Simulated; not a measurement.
# Self-trapping of an added hole in MgB2C2 (Pnnm), part 2 of 2

Question: is an added hole in MgB2C2 (Pnnm) a free carrier or a small polaron? The trial puts it on one C atom. The model is a cell of 60 host atoms; several levels of theory are compared, with their cost.

Plane-wave PAW DFT, HSE06; relaxation of all atoms of a supercell at fixed charge in a uniform background; PAW set soft_1.

So far: Starting point; Relaxation with the hole, HSE06.

In doubt: the hybrid run may have settled on a false gap or state (step 2), so the values of those runs are not to be relied on; a hybrid run on one k-point (steps 2, 4), which bears on gaps, levels and energies.

### Step 2. Relaxation with the hole, HSE06 (continued)

Relaxation path:

| step | energy less that of the first step (eV) | largest force component (eV/Å) |
| --- | --- | --- |
| 1 | 0.0000 | 5.9451 |
| 2 | -2.4397 | 3.2171 |
| 3 | -3.1654 | 0.1606 |
| 4 | -3.1724 | 0.0160 |
| 5 | -3.1724 | 0.0159 |

The atoms that moved most (Å, from the sites as typed, ahead of the random displacement):

| atom | dx | dy | dz | length |
| --- | --- | --- | --- | --- |
| B29 | 0.168 | -0.007 | 0.218 | 0.275 |
| B49 | 0.167 | -0.008 | -0.218 | 0.275 |
| B28 | -0.198 | -0.058 | 0.000 | 0.206 |
| B9 | 0.045 | 0.004 | 0.000 | 0.045 |
| B50 | 0.045 | 0.004 | 0.000 | 0.045 |
| B31 | -0.045 | 0.000 | 0.000 | 0.045 |
| B47 | 0.045 | -0.001 | 0.000 | 0.045 |
| B8 | 0.045 | -0.001 | 0.000 | 0.045 |

The moves above count from the input, in which the atoms at the trial site were already displaced.

Neighbours of the ideal centre at the end:

| atom | distance (Å) |
| --- | --- |
| C34 | 0.025 |
| B29 | 1.566 |
| B49 | 1.568 |
| B28 | 1.616 |
| Mg24 | 2.324 |
| Mg44 | 2.326 |
| Mg22 | 2.392 |
| C39 | 2.702 |
| C59 | 2.703 |
| C40 | 2.744 |
| C60 | 2.746 |

The sizes of the moments in the atoms' spheres add to about 0.6 μB, shared by more than 30 atoms in effect: the carrier has spread out.

### Step 3. The states that it is compared with

Its energy has a meaning only beside the cell without the carrier and the carrier left in the undistorted cell, under the same functional.

Times on 4 threads of Arm Neoverse V2, shared host:

| charge | start | kind | largest moment on one atom (μB) | time |
| --- | --- | --- | --- | --- |
| 0 | ideal sites | relaxation | - | 90 s |
| +1 | the relaxed neutral cell | single point | 0.02 | 75 s |

### Step 4. States in the gap, HSE06

A single point on the relaxed atoms asks for the levels and how far each is spread.

Input file qp1_M1_trap.hyb/input.yaml:

```yaml
crystal:
  checkpoint: "../qp1_M1_trap.hrelax.run"
  host: checkpoint
total_charge: 1
basis:
  ecutwfc: 420
  xc_grid: 2
hamiltonian:
  xc: hse06
  pseudopotentials: { kind: paw, paw: { folder: soft_1 } }
kpoints:
  mp_grid: { grid: [1, 1, 1] }
magnetization:
  spin_polarized: true
  initial_magnetization: 1
  spin_locking: { lock_magnetization: hard }
scf:
  occupations: { method: fixed }
  max_iter: 80
output:
  forces: true
  charged_corrections:
    epsilon: [10.49, 6.47, 9.36]
    static_epsilon: [15.97, 10.3, 13.23]
    defect_position: [0.502565, 0.71825, 0.5]
  eigenvalues: true
  eigenstates: { localisation: true }
  populations: true
  efg: {}
  write_density: true
  write_potential: true
  volumetric_format: npy
checkpoint:
  read: "../qp1_M1_trap.hrelax.run"
  write: "../qp1_M1_trap.hyb.run"
  compress: false
  write_wavefunctions: true
  write_every: 100000
```

The run is started by

```
dft run input.yaml --threads 4 --pin off --max-ram 9420MiB --backend cpu --events-out ev --progress --plain --runs-dir out
```

Numbers of over 12 decimals in the logs are rounded to 6 here.

Log:

```text
[...]
crystal.checkpoint: the structure is that of <dir>, a `relax` run, at its step 5: its result, under hse06 at a charge of 1 e; 60 atoms read, 1 with a starting moment; crystal.structure_sha256 for this input is
[...]
Crystal: 60 atoms, lattice volume = 549.435 Å³
Basis set: ecut = 420 eV, 10723 PW (Γ), exchange–correlation on 120×120×120 points (8 copies of the dense FFT grid, shifted against one another)
Bands: 204, of which v1, the nominal top of the filled ones, is band 144 counted from 1 (143 counted from 0)
Symmetry: 1 space group operations
[...]
k-points: 1
[...]
Stability of the state it starts from, as read at its close in the collinear treatment: not read, because the functional holds exact exchange (a hybrid, or Hartree-Fock), whose exchange loop this test does not read (fock_operator); its run was given moments
[...]
Frozen-core exchange: fock
[...]
SCF iter   2: F=-32875.171223 eV  HF=-32875.171223 eV  |F-HF|=4.66e-10  |Δ(HF+E_count)|=   1.96e-9  Δρ=7.10e-7 (↑7.10e-7 ↓6.86e-7)  dr2=1.40e-9  dr2_m=1.68e-9  M=1.000 μB ∫|m|=1.301 μB  ethr=8.52e-12 (applied; sched 3.87e-12)  ⟨swp⟩=7.0  Hψ=1053  notcnv=0
SCF 1 converged in 2 iterations: F = -32875.171223 eV  dr2 = 1.40e-9
[...]
hybrid outer 1: dexx = +1.917e-10 eV, tail = 8.15e-9 eV
[...]
SCF 2 converged in 4 iterations: F = -32875.171223 eV  dr2 = 2.15e-10
[...]
Magnetization: 1.0000 μB (144.0000 up, 143.0000 down)
[...]
atom  34  C  V_zz =    +2.576411   η = 0.3965   by run symmetry: allowed
[...]
atom  39  C  V_zz =    +2.586782   η = 0.3944   by run symmetry: allowed
[...]
atom  40  C  V_zz =    +2.588645   η = 0.3930   by run symmetry: allowed
[...]
atom  44  Mg V_zz =    +0.844682   η = 0.2721   by run symmetry: allowed
[...]
atom  49  B  V_zz =    +3.243498   η = 0.2193   by run symmetry: allowed
[...]
atom  59  C  V_zz =    +2.590466   η = 0.3931   by run symmetry: allowed
[...]
F Makov-Payne    = n/a  (the rows are of the electrons' constant alone; dft place-levels tells what screens the charge)
[...]
--- Band table (eV) ---
[...]
--- Löwdin populations: 60 sites ---
  site symbol       q [e]    m [muB]
     0     Mg      8.3022    -0.0024
     1     Mg      8.3022    -0.0024
  [... 19 atoms left out ...]
    21     Mg      8.3022    -0.0024
  [... 1 atom left out ...]
    23     Mg      8.3022    -0.0024
  [... 3 atoms left out ...]
    27      B      3.1111    -0.0026
    28      B      3.1113    -0.0026
  [... 4 atoms left out ...]
    33      C      4.6345     0.0451
  [... 4 atoms left out ...]
    38      C      4.6335     0.0450
    39      C      4.6333     0.0451
  [... 3 atoms left out ...]
    43     Mg      8.3021    -0.0024
  [... 4 atoms left out ...]
    48      B      3.1113    -0.0026
  [... 9 atoms left out ...]
    58      C      4.6333     0.0450
  [... 1 atom left out ...]
  spilling = 0.005224 (of n_electrons = 287.000000)
[key lines of the parts left out:]
Free energy (F): -32875.171223 eV
Fermi energy:    7.546040 (↑ 7.546040, ↓ 6.807807) eV
```

Elapsed: 57 s, on 4 threads of Arm Neoverse V2, shared host; peak memory 1.4 GiB.

States next to the filling edge at the first k-point, on the run's own zero (eigenstates.tsv). The participation number counts the atoms that a state is spread over, of 60; bands count from 0.

| spin | band | energy (eV) | occupation | participation | largest share on | share |
| --- | --- | --- | --- | --- | --- | --- |
| down | 137 | 6.585 | 1.00 | 33.3 | C17 | 0.05 |
| down | 138 | 6.626 | 1.00 | 31.2 | C39 | 0.05 |
| down | 139 | 6.627 | 1.00 | 31.3 | C33 | 0.06 |
| down | 140 | 6.719 | 1.00 | 46.6 | C34 | 0.03 |
| down | 141 | 6.767 | 1.00 | 53.0 | C35 | 0.02 |
| down | 142 | 6.808 | 1.00 | 46.2 | C17 | 0.03 |
| down | 143 | 8.084 | 0.00 | 44.6 | C14 | 0.03 |
| down | 144 | 10.039 | 0.00 | 32.1 | B26 | 0.05 |
| down | 145 | 10.039 | 0.00 | 32.1 | B30 | 0.05 |
| down | 146 | 10.375 | 0.00 | 52.0 | B12 | 0.02 |
| down | 147 | 11.091 | 0.00 | 32.2 | B28 | 0.05 |
| up | 138 | 6.555 | 1.00 | 33.0 | C19 | 0.05 |
| up | 139 | 6.555 | 1.00 | 31.0 | C54 | 0.06 |
| up | 140 | 6.556 | 1.00 | 50.4 | C37 | 0.03 |
| up | 141 | 6.697 | 1.00 | 46.6 | C34 | 0.03 |
| up | 142 | 6.785 | 1.00 | 46.1 | C17 | 0.03 |
| up | 143 | 7.546 | 1.00 | 44.4 | C14 | 0.03 |
| up | 144 | 10.048 | 0.00 | 32.0 | B26 | 0.05 |
| up | 145 | 10.048 | 0.00 | 32.0 | B30 | 0.05 |
| up | 146 | 10.302 | 0.00 | 52.6 | B12 | 0.02 |
| up | 147 | 11.092 | 0.00 | 55.8 | Mg1 | 0.03 |
| up | 148 | 11.100 | 0.00 | 32.2 | B9 | 0.05 |

Under HSE06 at the zone centre alone, the highest filled state is spin up, spread over 44 of 60 atoms, and the lowest empty one, 0.54 eV above it, is spin down, spread over 45 of 60 atoms.

Löwdin populations of the atoms near the centre, and their excess over far atoms of the same element, which can also hold differences between inequivalent host sites (the log counts sites from 0):

| atom | distance from the centre (Å) | electrons | excess |
| --- | --- | --- | --- |
| C34 | 0.03 | 4.635 | 0.001 |
| B29 | 1.57 | 3.111 | 0.000 |
| B49 | 1.57 | 3.111 | 0.000 |
| B28 | 1.62 | 3.111 | 0.000 |
| Mg24 | 2.32 | 8.302 | 0.000 |
| Mg44 | 2.33 | 8.302 | 0.000 |
| Mg22 | 2.39 | 8.302 | 0.000 |
| C39 | 2.70 | 4.633 | 0.000 |

Spin density in the ab plane at fractional z = 0.500, through the centre, with atoms of Mg and B and C within 0.45 Å of it.

Values in units of 1e-2 e/Å³, 13 rows by 16 columns, each cell a mean:
```
 0.0 -0.1 -0.1  0.0  0.1  0.0  0.0  0.0  0.0  0.0  0.0  0.1  0.4  0.0  0.4  0.3
 1.0  0.1  0.0  0.0  0.0  0.0  0.1  0.2  0.1  0.0  0.0 -0.1 -0.1  0.5  2.2  3.4
 1.7  0.2  0.0  0.0  0.0  0.0  0.6  2.3  1.2  0.1  0.0  0.0 -0.1  0.0  0.6  2.4
 2.9  1.2  0.1  0.0  0.0  0.0  0.1  1.4  2.2  0.6  0.0  0.0  0.0  0.0  0.0  0.6
 0.3  0.2  0.0  0.0  0.0  0.0  0.0  0.6  3.4  3.2  0.9 -0.1 -0.1  0.0  0.0  0.1
 0.0  0.0 -0.1  0.0  0.1  0.0 -0.1  0.0  0.4  0.8  0.4  0.2  0.2 -0.1  0.0  0.0
 0.0  0.0 -0.1  0.1  0.4 -0.2 -0.1 -0.1 -0.1 -0.1 -0.2  0.1  0.2 -0.1  0.0  0.0
 0.0  0.0  0.0  0.0  0.1  0.5  1.4  1.4  0.4  0.0  0.0  0.0  0.0  0.0  0.0  0.0
 0.4  0.1  0.0  0.0 -0.1  0.2  1.7  4.2  1.6  0.1  0.0  0.0  0.0  0.0  0.3  0.9
 1.7  0.1  0.0  0.0  0.0  0.0  0.0  0.9  2.7  0.8  0.0  0.0  0.0  0.0  0.5  2.7
 3.6  2.3  0.3 -0.1  0.0  0.0  0.0  0.3  1.3  0.8  0.1  0.0  0.0  0.0  0.0  0.6
 1.6  2.2  1.1  0.0  0.0  0.0  0.0  0.0  0.0  0.0  0.0  0.0  0.0  0.0  0.0  0.3
 0.0  0.1 -0.1  0.2  0.3 -0.1  0.0 -0.1  0.0  0.0 -0.1  0.1  0.2 -0.1 -0.1 -0.1
```
Columns run along a (8.5 Å), rows up along b (8.5 Å). Atoms in or near the plane, at fractional coordinates: Mg at (0.00, 0.50), Mg at (0.50, 0.00), B at (0.30, 0.43), B at (0.80, 0.93), B at (0.20, 0.07), B at (0.70, 0.57), C at (0.01, 0.22), C at (0.51, 0.72), C at (0.49, 0.28), C at (0.00, 0.78).

Electrostatic potential energy in the ab plane at fractional z = 0.500, through the centre, with atoms of Mg and B and C within 0.45 Å of it. With pseudopotentials it is smooth inside the atoms' cores, unlike the true potential.

Ten even steps from '0' (-53 eV) to '9' (12 eV), each cell a mean:
```
999998899861005886335899
999999999986336887333799
899999999998878898633688
589999999999999999876753
059999999987799999999850
038999999962269999999972
458999999961027999999997
889999999984126888999999
899999999998667546899988
789999999999998433589865
158999999999998633488730
016898668999999864589830
005886335899999988899861
336887333799999999999986
888898633688899999999998
999999876753489999999999
799999999840049999999986
269999999972038999999962
027999999997458999999961
126888999999889999999985
667545899988899999999998
988433689865689999999999
998633488830158999999999
999864589830017898678999
```
Columns run along a (8.5 Å; values clipped at the 3rd and 97th percentile), rows up along b (8.5 Å). Atoms in or near the plane, at fractional coordinates: Mg at (0.00, 0.50), Mg at (0.50, 0.00), B at (0.30, 0.43), B at (0.80, 0.93), B at (0.20, 0.07), B at (0.70, 0.57), C at (0.01, 0.22), C at (0.51, 0.72), C at (0.49, 0.28), C at (0.00, 0.78).

Valence density in the ab plane at fractional z = 0.500, through the centre, with atoms of Mg and B and C within 0.45 Å of it. It is the smooth field of the valence electrons, not physical close to the nuclei.

Ten steps, logarithmic in the rise over the least value, from '0' (0 e/Å³) to '9' (23 e/Å³), each cell a mean:
```
000011111027982112222111
100000110002551012222221
210000000011110001123333
321000000112110000112344
432000000123321000001344
442100000234432100000134
332100000134443110000123
222100000123444211000011
111000000012333321100001
100000000001223322210012
730011110000112222221158
972112221100001122221159
973112222111000011111027
542012222221100000110002
100001123333210000000011
110000112344321000000112
321000001244432000000123
432100000134442100000234
443110000123332100000134
444311000011222100000123
333321100001111000000012
223322210013210000000001
112222221147730011110000
001122221159971112211100
```
Columns run along a (8.5 Å), rows up along b (8.5 Å). Atoms in or near the plane, at fractional coordinates: Mg at (0.00, 0.50), Mg at (0.50, 0.00), B at (0.30, 0.43), B at (0.80, 0.93), B at (0.20, 0.07), B at (0.70, 0.57), C at (0.01, 0.22), C at (0.51, 0.72), C at (0.49, 0.28), C at (0.00, 0.78).

Uncorrected and at zero smearing, the relaxed cell lies 0.07 eV below the carrier in the undistorted cell.

No level is given here: the program refused to align this charged cell with the host.

### Step 5. Relaxing again with PBEsol

As a control, the same structure relaxes without exact exchange or U. The start is the structure of HSE06, where the carrier had already spread, so this step is a weak test of trapping.

Input file qp1_M1_trap.semirelax/input.yaml:

```yaml
crystal:
  checkpoint: "../qp1_M1_trap.hrelax.run"
  host: checkpoint
total_charge: 1
basis:
  ecutwfc: 420
  xc_grid: 2
hamiltonian:
  xc: pbesol
  pseudopotentials: { kind: paw, paw: { folder: soft_1 }, xc_functional: pbe }
kpoints:
  mp_grid: { grid: [1, 1, 1] }
magnetization:
  spin_polarized: true
  initial_magnetization: 1
  spin_locking: { lock_magnetization: hard }
scf:
  occupations: { method: fermi_dirac, width: 0.01 }
  max_iter: 80
output:
  forces: true
  charged_corrections:
    epsilon: [10.49, 6.47, 9.36]
    static_epsilon: [15.97, 10.3, 13.23]
    defect_position: [0.502565, 0.71825, 0.5]
relax:
  f_tol: 0.02
  max_steps: 60
  escape_saddle: false
checkpoint:
  read: "../qp1_M1_trap.hrelax.run"
  write: "../qp1_M1_trap.semirelax.run"
  compress: false
  write_wavefunctions: true
  write_every: 100000
```

It took 12 s on 4 threads; peak memory 1 GiB.

The relaxation took 3 steps and gained 0.01 eV.

From the single point at the end of this step. The sizes of the moments in the atoms' spheres add to about 0.6 μB, shared by more than 30 atoms in effect: the carrier has spread out.

No level is given here: the program refused to align this charged cell with the host.

### Step 6. All levels of theory side by side

| level of theory | atoms | atoms that share the moment | localised | time for the trial state |
| --- | --- | --- | --- | --- |
| HSE06 † | relaxed | more than 30 | no | 4.9 min |
| PBEsol | relaxed | more than 30 | no | 21 s |

† Here the hybrid relaxation or its single point carries a warning about the state that it reached (a narrow gap in its semilocal warm-up or between frontier levels), so a lower state with the carrier may exist.

### Step 7. Outcome

| Property | Result |
| --- | --- |
| carrier localised (PBEsol) | no |
| state found, lowest state in doubt (HSE06) | spread out |

**Reading.** With HSE06 the hole did not stay localised from this start: it is shared by more than 30 of the 60 atoms in effect. The hybrid relaxation or its single point carries a warning about the state that it reached (a narrow gap in its semilocal warm-up or between frontier levels), so a lower state with the carrier may exist; the numbers describe the state found. It spreads at every relaxed level of theory in the table. Semilocal functionals favour spread carriers, so their answer alone decides nothing. A relaxation step took 47 s with HSE06 and 4 s with PBEsol. The point with the carrier in the undistorted cell ran without the search for lower states. One trial site was relaxed, so another site or form can lie lower. Keep in mind: sampling at the zone centre alone can move energies of charged and open-shell states by tenths of an eV or more in cells of this size; the images are only 8.3 Å apart.

[Logs are printed without paths, hosts, clocks, repeated set-up lines and the standing remarks that a program may print on its own settings, such as how far it seeks lower states.]

[Hosts, paths, dates, database ids (printed as entryN), source tags and the programs' standing remarks are cut or masked in the printed files.]

[For some hosts the program warned that the k-mesh of the response run may be too coarse for force constants and the static dielectric constant; such warnings are not shown here.]
